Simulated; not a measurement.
## CdCu2GeSe4 (I-42m): the dielectric response by several routes

How strongly does CdCu2GeSe4 (I-42m) screen? Routes: perturbation theory, a sum over states and the RPA step of G0W0.

Main program and level: unnamed code; linear response on r2SCAN, plane waves, PAW.

In doubt: the program warns that the response may not be converged on this k-mesh (step 2), which bears on dielectric and field responses; one-shot GW on d or f shells is unsure (step 4), so the values of those runs are not to be relied on.

## Step 1: Set-up

It takes space group I-42m (No. 121, tetragonal). The conventional cell has a = 5.748 Å, b = 5.748 Å, c = 11.053 Å, α = 90.00°, β = 90.00°, γ = 90.00°. Cd has 4 Se at 2.65 Å nearest. Cu has 4 Se at 2.41 Å nearest. Nearest to Ge lie 4 Se at 2.38 Å. Se has 1 Ge at 2.38 Å and 2 Cu at 2.41 Å and 1 Cd at 2.65 Å nearest. Farther neighbours and most contacts between anions are not listed.

The cell and positions come from the Crystallography Open Database and are kept as given unless a step says otherwise.

## Step 2: Response to a homogeneous field

ε∞ sets how strongly the crystal screens. Perturbation theory gives it with local fields and without a sum over empty bands.

This step: dielectric response by perturbation theory, r2SCAN, plane waves, PAW; PAW set soft_1.

The input, input.yaml:

```yaml
crystal:
  lattice:
    - [-2.8741, 2.8741, 5.52665]
    - [2.8741, -2.8741, 5.52665]
    - [2.8741, 2.8741, -5.52665]
  atoms:
    - { symbol: Cd, position: [0.0, 0.0, 0.0] }
    - { symbol: Cu, position: [0.25, 0.75, 0.5] }
    - { symbol: Cu, position: [0.75, 0.25, 0.5] }
    - { symbol: Ge, position: [0.5, 0.5, 0.0] }
    - { symbol: Se, position: [0.4042, 0.4042, 0.541] }
    - { symbol: Se, position: [0.5958, 0.1368, 0.0] }
    - { symbol: Se, position: [0.8632, 0.8632, 0.459] }
    - { symbol: Se, position: [0.1368, 0.5958, 0.0] }
kpoints:
  mp_grid: { grid: [6, 6, 6] }
hamiltonian:
  xc: r2scan
  pseudopotentials: { kind: paw, paw: { folder: soft_1 } }
scf:
  occupations: { method: fixed }
dielectric: {}
```

Started as:

```sh
> dft run input.yaml --threads 24 --pin off --max-ram 82944MiB --backend cuda --events-out ev --progress --plain --runs-dir out --devices 1 --max-vram 78GiB
```

Numbers of over 12 decimals in the logs are rounded to 6 here.

Log:

```text
GPUs: using 1 of 1 available (devices: 1).
Engine: dft, aarch64-unknown-linux-gnu
Pseudopotentials: kind: paw
Pseudopotential: Cd, paw, valence charge 20, recommended cutoff 500 eV (meta_gga), soft_1/Cd.paw
Pseudopotential: Cu, paw, valence charge 19, recommended cutoff 500 eV (meta_gga), soft_1/Cu.paw
Pseudopotential: Ge, paw, valence charge 14, recommended cutoff 500 eV (meta_gga), soft_1/Ge.paw
Pseudopotential: Se, paw, valence charge 16, recommended cutoff 500 eV (meta_gga), soft_1/Se.paw
Functional definition: r2SCAN
  parameter k0 = 0.174
  parameter k1 = 0.065
  parameter a1 = 4.9479
  exchange = r2scan_x(k0 = k0, k1 = k1, a1 = a1)
  correlation = r2scan_c
[...]
Crystal: 8 atoms, lattice volume = 182.610 Å³
Basis set: ecut = 500 eV, 4661 PW (Γ), exchange–correlation on 216×216×216 points (64 copies of the dense FFT grid, shifted against one another)
Bands: 82, of which v1, the nominal top of the filled ones, is band 68 counted from 1 (67 counted from 0)
Symmetry: 8 space group operations
k-points: 112 of 216 (irreducible under 1 space group operation, time reversal used)
Non-local potential: Cd, projectors of the file, l = 0: 3, l = 1: 2, l = 2: 2, l = 3: 1
Non-local potential: Cu, projectors of the file, l = 0: 3, l = 1: 2, l = 2: 3, l = 3: 1
Non-local potential: Ge, projectors of the file, l = 0: 2, l = 1: 2, l = 2: 3, l = 3: 1
Non-local potential: Se, projectors of the file, l = 0: 2, l = 1: 2, l = 2: 3, l = 3: 1
PAW form: soft (Blöchl's): semilocal exchange-correlation on the pseudo side does not see the compensation charge
PAW frozen core: Cd, regenerated for the run's functional (the file was generated under x = pbe(κ = 0.804, μ = 0.219515), c = pbe(β = 0.066725))
PAW frozen core: Cu, regenerated for the run's functional (the file was generated under x = pbe(κ = 0.804, μ = 0.219515), c = pbe(β = 0.066725))
PAW frozen core: Ge, regenerated for the run's functional (the file was generated under x = pbe(κ = 0.804, μ = 0.219515), c = pbe(β = 0.066725))
PAW frozen core: Se, regenerated for the run's functional (the file was generated under x = pbe(κ = 0.804, μ = 0.219515), c = pbe(β = 0.066725))
PAW one-centre angular grid: Cd, 590 points (default); XC on 160 Gauss nodes
PAW one-centre angular grid: Cu, 590 points (default); XC on 160 Gauss nodes
PAW one-centre angular grid: Ge, 590 points (default); XC on 160 Gauss nodes
[...]
Initial density: superposition of atomic densities (chi_scale 0.1, normalization cell, long waves kept (reshape's long-wave potential 0.02 eV rms))
Initial wavefunctions: pseudopotential atomic-orbital guess
[...]
Functional: x = r2scan, c = r2scan; τ floored in thin density (d = 2e-4 eV/Å³)
SCF iter   1: F=—  HF=-47750.953346 eV  |F-HF|=—  |Δ(HF+E_count)|=         —  Δρ=6.11e-2  dr2=6.20e0  dr2_τ=1.33e-2  ethr=3.10e-3  ⟨swp⟩=4.9  Hψ=26731  notcnv=0  defer=1332
preconditioner: auto → Resta (q_TF=auto, 2.598 Å⁻¹)  ε∞=4.6  [insulator: Δε(μ)=0.503 eV  Ē_g=11.366 eV  n_scr=60 (ndim 8)  ℏωp=21.6 eV  f_vac=0.093  ε∞_Penn≈4.6]
SCF iter   2: F=—  HF=-47749.832463 eV  |F-HF|=—  |Δ(HF+E_count)|=    1.12e0  Δρ=4.18e-2  dr2=1.85e0  dr2_τ=4.19e-2  ethr=3.10e-3  ⟨swp⟩=2.8  Hψ=17950  notcnv=0  defer=1114
[...]
SCF iter  15: F=-47749.548201 eV  HF=-47749.548201 eV  |F-HF|=1.46e-11  |Δ(HF+E_count)|=  2.18e-11  Δρ=1.79e-7  dr2=7.83e-11  dr2_τ=1.10e-12  ethr=1.00e-12  ⟨swp⟩=10.1  Hψ=37587  notcnv=0
SCF 1 converged in 15 iterations: F = -47749.548201 eV  dr2 = 7.83e-11
  greatest PAW one-centre occupation: 1.002 electrons in one spin orbital (limit 2), on the Cu atom at site 2 (counted from 0), in its partial waves of l = 0
the response reads at least the filled bands of the reference SCF and the lowest empty band at each k-point, and that SCF's band table does not vouch for those bands. The notice of the band table in this run's record says why
[...]
NSCF: frozen V_eff on 1 k-points
[...]
NSCF: frozen V_eff on 1 k-points
[...]
NSCF: frozen V_eff on 1 k-points
[...]
NSCF: frozen V_eff on 1 k-points
[...]
SCF 1 converged in 7 iterations: F = -47749.322991 eV  dr2 = 1.37e-8
[...]
SCF converged after 15 iterations
[...]
k-point 1: bands = ["-106.8250", "-106.8250", "-96.9410", "-62.7004", "-62.7003", "-62.7003", "-62.7003", "-62.6378", "-62.6378", "-57.1199", "-57.0760", "-57.0760", "-40.3092", "-40.3092", "-40.3089", "-40.3089", "-40.2762", "-40.2762", "-40.2758", "-40.2758", "-40.2559", "-40.2559", "-40.2559", "-40.2557", "-40.1580", "-40.1579", "-40.1578", "-40.1577", "-40.1576", "-40.1575", "-40.1575", "-40.1575", "-17.6862",  [...]
  k-point 2: bands = ["-106.8250", "-106.8250", "-96.9410", "-62.7004", "-62.7004", "-62.7003", "-62.7003", "-62.6378", "-62.6378", "-57.1199", "-57.0760", "-57.0760", "-40.3093", "-40.3091", "-40.3089", "-40.3089", "-40.2762", "-40.2762", "-40.2758", "-40.2758", "-40.2559", "-40.2559", "-40.2559", "-40.2557", "-40.1579", "-40.1579", "-40.1578", "-40.1578", "-40.1576", "-40.1576", "-40.1575", "-40.1575", "-17.6862",  [...]
  k-point 111: bands = ["-106.8250", "-106.8250", "-96.9409", "-62.7004", "-62.7004", "-62.7003", "-62.7003", "-62.6378", "-62.6378", "-57.1199", "-57.0760", "-57.0760", "-40.3095", "-40.3089", "-40.3089", "-40.3089", "-40.2763", "-40.2761", "-40.2758", "-40.2758", "-40.2560", "-40.2559", "-40.2559", "-40.2557", "-40.1580", "-40.1580", "-40.1577", "-40.1577", "-40.1577", "-40.1575", "-40.1575", "-40.1574", "-17.6861" [...]
--- Dielectric response (ions clamped): 3 representative field directions + reference, inside a basis on a mesh of 1200 k-points (Σ response iterations 21) ---
  ε∞ (high-frequency dielectric tensor):
       10.826994     0.000000     0.000000
        0.000000    10.826994     0.000000
        0.000000     0.000000    11.419099
  Born effective charges Z* (e; rows j = field, columns β = displacement):
    site 0:
         2.66052    0.00000    0.00000
        -0.00000    2.66052    0.00000
        -0.00000    0.00000    1.89954
    site 1:
         1.06398   -0.36871    0.00000
         0.36871    1.06398    0.00000
        -0.00000    0.00000    0.87987
    site 2:
         1.06398    0.36871   -0.00000
        -0.36871    1.06398    0.00000
        -0.00000    0.00000    0.87987
    site 3:
         2.52028    0.00000   -0.00000
        -0.00000    2.52028   -0.00000
        -0.00000   -0.00000    2.88029
    site 4:
        -1.82719   -0.72021   -0.02784
        -0.72021   -1.82719   -0.02784
         0.15153    0.15153   -1.63489
    site 5:
        -1.82719    0.72021    0.02784
         0.72021   -1.82719   -0.02784
        -0.15153    0.15153   -1.63489
    site 6:
        -1.82719   -0.72021    0.02784
        -0.72021   -1.82719    0.02784
        -0.15153   -0.15153   -1.63489
    site 7:
        -1.82719    0.72021   -0.02784
         0.72021   -1.82719    0.02784
         0.15153   -0.15153   -1.63489
  Z* charge neutrality: 2.800e-2 e pre-enforcement
  solved inside a basis spanned on kpoints, on 10×10×12 k-points, which do not settle them: ε∞ is read to err by 6.0e0, Z* by 1.7e0 e (field_mesh: kpoints solves on kpoints); Z* is corrected for what the basis lacks
```

Elapsed: 74 s, on 1 × NVIDIA GB200 (shared by 2 runs) with 24 threads of Arm Neoverse V2, shared host; peak memory 16 GiB; 16 min of CPU time.

In the SCF lines HF is the Harris–Foulkes energy and dr2 the Hartree energy of the density residual, in eV; the loop may stop once dr2 is under the threshold and the program's other checks hold. Hψ counts applications of the Hamiltonian.

This step gave:

* stated error of ε∞: 6

One over ε∞ averages 0.09, well under the quarter of exact exchange in PBE0, which by this rule of thumb may open the gap too far.

High-frequency dielectric tensor:

```
10.83  0.00  0.00
 0.00 10.83  0.00
 0.00  0.00 11.42
```

Born effective charge (e), principal values of the symmetric part by kind of site:

| atom | atoms with these values | low | middle | high | mean |
| --- | --- | --- | --- | --- | --- |
| Cd1 | 1 | 1.90 | 2.66 | 2.66 | 2.41 |
| Cu2 | 2 | 0.88 | 1.06 | 1.06 | 1.00 |
| Ge4 | 1 | 2.52 | 2.52 | 2.88 | 2.64 |
| Se5 | 4 | -2.56 | -1.63 | -1.11 | -1.76 |

In full for Se5:

```
-1.83 -0.72 -0.03
-0.72 -1.83 -0.03
 0.15  0.15 -1.63
```

## Step 3: Independent-particle spectrum

The independent-particle spectrum shows where the oscillator strength lies, before excitons and local fields.

This step: independent-particle optics on r2SCAN, plane waves, PAW; PAW set soft_1.

Edit input.yaml of step 2 so:

```diff
@@ -21,2 +21,4 @@
   occupations: { method: fixed }
-dielectric: {}
+  n_extra_bands: 125
+output:
+  optics: { e_range: [0, 25], de: 0.1, sigma: 0.2 }
```

Log:

```text
[...]
GPUs: using 1 of 1 available (devices: 1).
[...]
concurrent solve slots: 15 of 24 are kept, ahead of what memory takes: no pass of the eigensolver takes more rounds on 15
[...]
Crystal: 8 atoms, lattice volume = 182.610 Å³
Basis set: ecut = 500 eV, 4661 PW (Γ), exchange–correlation on 216×216×216 points (64 copies of the dense FFT grid, shifted against one another)
Bands: 193, of which v1, the nominal top of the filled ones, is band 68 counted from 1 (67 counted from 0)
Symmetry: 8 space group operations
[...]
k-points: 30 of 216 (time reversal used)
[...]
SCF iter   1: F=—  HF=-47750.956275 eV  |F-HF|=—  |Δ(HF+E_count)|=         —  Δρ=6.12e-2  dr2=6.24e0  dr2_τ=1.34e-2  ethr=3.10e-3  ⟨swp⟩=4.3  Hψ=18857  notcnv=0  defer=3623
[...]
SCF iter   5: F=—  HF=-47749.551093 eV  |F-HF|=—  |Δ(HF+E_count)|=   7.76e-3  Δρ=4.96e-3  dr2=3.21e-2  dr2_τ=2.68e-4  ethr=1.02e-4  ⟨swp⟩=2.0  Hψ=3076  notcnv=0  defer=3682
[...]
SCF 1 converged in 15 iterations: F = -47749.548201 eV  dr2 = 4.08e-13
[...]
SCF converged after 15 iterations
[...]
```

Elapsed: 35 s, on 1 × NVIDIA GB200 (shared by 2 runs) with 24 threads; peak memory 6.2 GiB; 8 min of CPU time.

Numbers from this step:

```
ε∞ without local fields (xx, yy, zz)                                   : 11.49, 11.49, 12.94
electrons in the f-sum (xx, yy, zz)                                    : 56.99, 56.99, 57.00
bands in the explicit sum (the static value is completed to all bands) : 193
```

The sum gives ε∞ = 11.49 and 12.94 without local fields.

The ε₂ has structure finer than the step of the table below, so its rows give means over 0.5 eV, whole bins alone (the curve runs from 0 to 25 eV). Peaks (eV: height): xx=yy 1.70: 5.91, 4.10: 8.99, 5.40: 9.97; zz 1.80: 9.09, 4.30: 11.3, 6.90: 9.52.

Independent particles, no local fields, Gaussian width 0.2 eV. Table of ε₂ by photon energy; means over each step:

| photon energy (eV) | xx=yy | zz |
| --- | --- | --- |
| 0.5 | 1.66 | 2.13 |
| 1.0 | 2.50 | 3.14 |
| 1.5 | 4.95 | 6.11 |
| 2.0 | 4.45 | 7.68 |
| 2.5 | 3.63 | 5.18 |
| 3.0 | 4.73 | 5.61 |
| 3.5 | 6.02 | 5.99 |
| 4.0 | 8.61 | 9.40 |
| 4.5 | 7.23 | 9.04 |
| 5.0 | 7.90 | 5.51 |
| 5.5 | 9.40 | 6.21 |
| 6.0 | 7.66 | 6.60 |
| 6.5 | 7.57 | 8.25 |
| 7.0 | 6.93 | 8.90 |
| 7.5 | 5.86 | 6.64 |
| 8.0 | 5.51 | 5.63 |
| 8.5 | 5.18 | 4.57 |
| 9.0 | 4.17 | 3.69 |
| 9.5 | 3.29 | 2.69 |
| 10.0 | 2.84 | 2.33 |
| 10.5 | 2.37 | 2.17 |
| 11.0 | 1.95 | 1.90 |
| 11.5 | 1.67 | 1.75 |
| 12.0 | 1.42 | 1.60 |
| 12.5 | 1.22 | 1.23 |
| 13.0 | 1.09 | 1.03 |
| 13.5 | 0.935 | 0.923 |
| 14.0 | 0.875 | 0.941 |
| 14.5 | 0.807 | 0.852 |
| 15.0 | 0.775 | 0.780 |
| 15.5 | 0.725 | 0.736 |
| 16.0 | 0.641 | 0.704 |
| 16.5 | 0.611 | 0.622 |
| 17.0 | 0.564 | 0.573 |
| 17.5 | 0.555 | 0.510 |
| 18.0 | 0.528 | 0.481 |
| 18.5 | 0.509 | 0.482 |
| 19.0 | 0.470 | 0.451 |
| 19.5 | 0.433 | 0.423 |
| 20.0 | 0.382 | 0.419 |
| 20.5 | 0.330 | 0.373 |
| 21.0 | 0.305 | 0.336 |
| 21.5 | 0.314 | 0.348 |
| 22.0 | 0.309 | 0.342 |
| 22.5 | 0.294 | 0.303 |
| 23.0 | 0.287 | 0.288 |
| 23.5 | 0.269 | 0.270 |
| 24.0 | 0.258 | 0.250 |
| 24.5 | 0.243 | 0.233 |

Independent particles, no local fields, Gaussian width 0.2 eV. Table of loss function by photon energy; read off at these points:

| photon energy (eV) | xx=yy | zz |
| --- | --- | --- |
| 0.00 | 0 | 0 |
| 0.50 | 0.0144 | 0.0140 |
| 1.00 | 0.0193 | 0.0200 |
| 1.50 | 0.0372 | 0.0290 |
| 2.00 | 0.0637 | 0.0720 |
| 2.50 | 0.0394 | 0.0600 |
| 3.00 | 0.0523 | 0.0719 |
| 3.50 | 0.0484 | 0.0574 |
| 4.00 | 0.0694 | 0.0638 |
| 4.50 | 0.104 | 0.108 |
| 5.00 | 0.0808 | 0.150 |
| 5.50 | 0.0954 | 0.124 |
| 6.00 | 0.129 | 0.111 |
| 6.50 | 0.131 | 0.109 |
| 7.00 | 0.140 | 0.107 |
| 7.50 | 0.170 | 0.145 |
| 8.00 | 0.181 | 0.161 |
| 8.50 | 0.179 | 0.182 |
| 9.00 | 0.193 | 0.201 |
| 9.50 | 0.234 | 0.246 |
| 10.00 | 0.261 | 0.324 |
| 10.50 | 0.290 | 0.342 |
| 11.00 | 0.340 | 0.397 |
| 11.50 | 0.402 | 0.439 |
| 12.00 | 0.440 | 0.444 |
| 12.50 | 0.564 | 0.519 |
| 13.00 | 0.638 | 0.691 |
| 13.50 | 0.798 | 0.880 |
| 14.00 | 0.965 | 0.943 |
| 14.50 | 1.07 | 1.03 |
| 15.00 | 1.22 | 1.22 |
| 15.50 | 1.29 | 1.34 |
| 16.00 | 1.52 | 1.36 |
| 16.50 | 1.63 | 1.60 |
| 17.00 | 1.79 | 1.74 |
| 17.50 | 1.72 | 1.94 |
| 17.70 | 1.75 | 1.97 |
| 18.00 | 1.80 | 1.91 |
| 18.50 | 1.79 | 1.79 |
| 19.00 | 1.85 | 1.81 |
| 19.50 | 1.91 | 1.72 |
| 19.70 | 1.95 | 1.67 |
| 20.00 | 1.93 | 1.63 |
| 20.50 | 1.79 | 1.70 |
| 21.00 | 1.44 | 1.44 |
| 21.50 | 1.25 | 1.24 |
| 22.00 | 1.16 | 1.28 |
| 22.50 | 1.07 | 1.16 |
| 23.00 | 0.998 | 1.05 |
| 23.50 | 0.906 | 0.949 |
| 24.00 | 0.830 | 0.846 |
| 24.50 | 0.737 | 0.722 |
| 25.00 | 0.677 | 0.669 |

Independent particles, no local fields, Gaussian width 0.2 eV. ε₁ against photon energy:

| photon energy (eV) | xx=yy | zz |
| --- | --- | --- |
| 0 | 11.4 | 12.9 |
| 1 | 10.8 | 12.0 |
| 2 | 7.07 | 6.88 |
| 3 | 8.28 | 6.82 |
| 4 | 7.00 | 7.71 |
| 5 | 5.97 | 2.80 |
| 6 | 1.77 | 4.04 |
| 7 | -0.299 | -0.330 |
| 8 | -0.577 | -1.79 |
| 9 | -2.07 | -2.16 |
| 10 | -1.67 | -1.34 |
| 11 | -1.39 | -1.09 |
| 12 | -1.10 | -1.01 |
| 13 | -0.719 | -0.653 |
| 14 | -0.382 | -0.328 |
| 15 | -0.183 | -0.179 |
| 16 | -0.0974 | -0.118 |
| 17 | 0.0266 | 0.00682 |
| 18 | 0.129 | 0.147 |
| 19 | 0.181 | 0.214 |
| 20 | 0.228 | 0.284 |
| 21 | 0.345 | 0.347 |
| 22 | 0.413 | 0.387 |
| 23 | 0.454 | 0.440 |
| 24 | 0.495 | 0.483 |
| 25 | 0.543 | 0.543 |

## Step 4: RPA screening from the G0W0 run

G0W0 replaces the xc potential by the self-energy, built once from these orbitals. Only a window of levels is corrected, while the sums run over the empty bands that the input names. This step takes PAW set soft_1 files.

This step: G0W0 on r2SCAN, plane waves, PAW; PAW set soft_1.

Edit input.yaml of step 3 so:

```diff
@@ -15,3 +15,3 @@
 kpoints:
-  mp_grid: { grid: [6, 6, 6] }
+  mp_grid: { grid: [4, 4, 4] }
 hamiltonian:
@@ -21,4 +21,7 @@
   occupations: { method: fixed }
-  n_extra_bands: 125
-output:
-  optics: { e_range: [0, 25], de: 0.1, sigma: 0.2 }
+gw:
+  n_empty_bands: 919
+  ecut_chi: 170.0
+  qp_bands: [v2, c2]
+  qp_kpoints: band_edges
+  screening: { model: contour_deformation }
```

Log:

```text
GPUs: using 1 of 1 available (devices: 1).
[...]
Crystal: 8 atoms, lattice volume = 182.610 Å³
Basis set: ecut = 500 eV, 4661 PW (Γ), exchange–correlation on 216×216×216 points (64 copies of the dense FFT grid, shifted against one another)
Bands: 82, of which v1, the nominal top of the filled ones, is band 68 counted from 1 (67 counted from 0)
Symmetry: 8 space group operations
[...]
k-points: 13 of 64 (time reversal used)
[...]
1    69      9.9809   -13.3802    -3.3532   -16.8546  0.7036    10.1039    10.1021  root
     1    70     11.2494   -10.3412    -3.9793   -14.3724  0.7098    11.3015    11.3012  root
[...]
9    67      7.7139   -34.2926     5.8398   -28.4080  0.6234     7.6689     7.6691  root
     9    68      8.2378   -33.4217     5.1587   -28.2034  0.6457     8.1778     8.1782  root
     9    69     10.3416   -15.5788    -3.0180   -18.7799  0.6922    10.5294    10.5246  root
     9    70     11.1945    -9.4563    -3.7894   -13.2367  0.7144    11.1856    11.1856  root
[key lines of the parts left out:]
SCF converged after 13 iterations
```

The job ended after 96 s (1 × NVIDIA GB200 (shared by 2 runs) with 24 threads; peak memory 5.2 GiB; 3.7 min of CPU time).

This step gave:

| Quantity | Value |
| --- | --- |
| bands summed | 987 |
| RPA ε∞ on this mesh (eigenvalues) | 85.07, 85.07, 93.91 |
| plane waves in the screening matrix | 935 |
| G0W0 gap on the mesh | 0.3292 eV |
| k of the valence top | 0, 0, 0 |
| k of the conduction bottom | 0, 0, 0 |
| starting gap on the mesh | 0.2433 eV |
| least direct G0W0 gap on the computed points | 0.3292 eV |

The gap on the mesh goes from 0.24 eV to 0.33 eV, a correction of +0.09 eV. Between the two edge states, bare exchange in place of the xc potential would open the gap by 7.95 eV, and correlation takes back 7.86 eV.

Mean over the mesh in bins of 0.25 1/Å. Static inverse dielectric function, diagonal against length of q+G:

length of q+G (Å⁻¹), static inverse dielectric function, diagonal and a bar from the least value:
```
     0.30      0.146 
     0.52      0.203 ##
     0.75      0.273 #####
     0.99      0.349 #######
     1.25      0.426 ##########
     1.50      0.501 #############
     1.75      0.572 ###############
     2.01      0.637 ##################
     2.26      0.693 ####################
     2.52      0.740 #####################
     2.77      0.779 #######################
     3.01      0.811 ########################
     3.25      0.839 #########################
     3.51      0.865 ##########################
     3.75      0.887 ##########################
     4.00      0.906 ###########################
     4.25      0.922 ############################
     4.50      0.935 ############################
     4.75      0.946 #############################
     5.00      0.955 #############################
     5.26      0.962 #############################
     5.50      0.969 #############################
     5.75      0.974 ##############################
     6.00      0.978 ##############################
     6.25      0.982 ##############################
     6.50      0.985 ##############################
     6.65      0.987 ##############################
```

## Step 5: The values together

Times are wall times on 1 × NVIDIA GB200 (shared by 2 runs) with 24 threads of Arm Neoverse V2, shared host, good to a factor of about two.

| method | mesh | ε∞, low | middle | high | mean | time |
| --- | --- | --- | --- | --- | --- | --- |
| perturbation theory (local fields and xc kernel) | 6×6×6 (response on 1200 points) | 10.83 | 10.83 | 11.42 | 11.02 | 74 s |
| sum over states (no local fields) | 6×6×6 | 11.49 | 11.49 | 12.94 | 11.97 | 35 s |
| RPA with local fields, on the GW mesh | 4×4×4 | 85.07 | 85.07 | 93.91 | 88.02 | 96 s |

## Step 6: Results

```json
{
 "perturbation theory (local fields and xc kernel)": "10.83, 10.83, 11.42",
 "sum over states (no local fields)": "11.49, 11.49, 12.94",
 "RPA with local fields, on the GW mesh": "85.07, 85.07, 93.91"
}
```

Mean Born effective charge: Cd1 2.41, Cu2 1.00, Ge4 2.64, Se5 -1.76 e. Distinct peaks of the ε₂ (xx=yy) stand at 1.7, 4.1 and 5.4 eV; the one at 5.4 eV is strongest. The loss function (xx=yy) has its highest peak at 19.7 eV. The sum without local fields gives 11.97 in the mean against 11.02 by perturbation theory; local fields lower ε∞ and the xc kernel gives part of it back, though the sum also carries the error of its own mesh. The RPA values on the 4×4×4 mesh average 7.98 times those of perturbation theory (means 88.02 and 11.02). Without the xc kernel RPA should lie a little lower; it lies higher here. Perturbation theory sums its response on a denser mesh of its own, so the coarser sum of the GW run is the likely cause. r2SCAN usually puts the gap too low, which tends to raise ε∞. Ions are clamped, so the lattice part of the static constant is not in these numbers.

[Paths, hosts, dates, memory and timing lines, banners, echoed tables and standing remarks are left out of the program output.]

[Logs are printed without paths, hosts, clocks, repeated set-up lines and the standing remarks that a program may print on its own settings, such as how far it seeks lower states.]

[Runs of the session that timed out or met a known fault of the program may be left out.]

[Cells called generated may have been cut or substituted from an entry of the Crystallography Open Database or the Materials Project.]

[Hosts, paths, dates, database ids (printed as entryN), source tags and the programs' standing remarks are cut or masked in the printed files.]
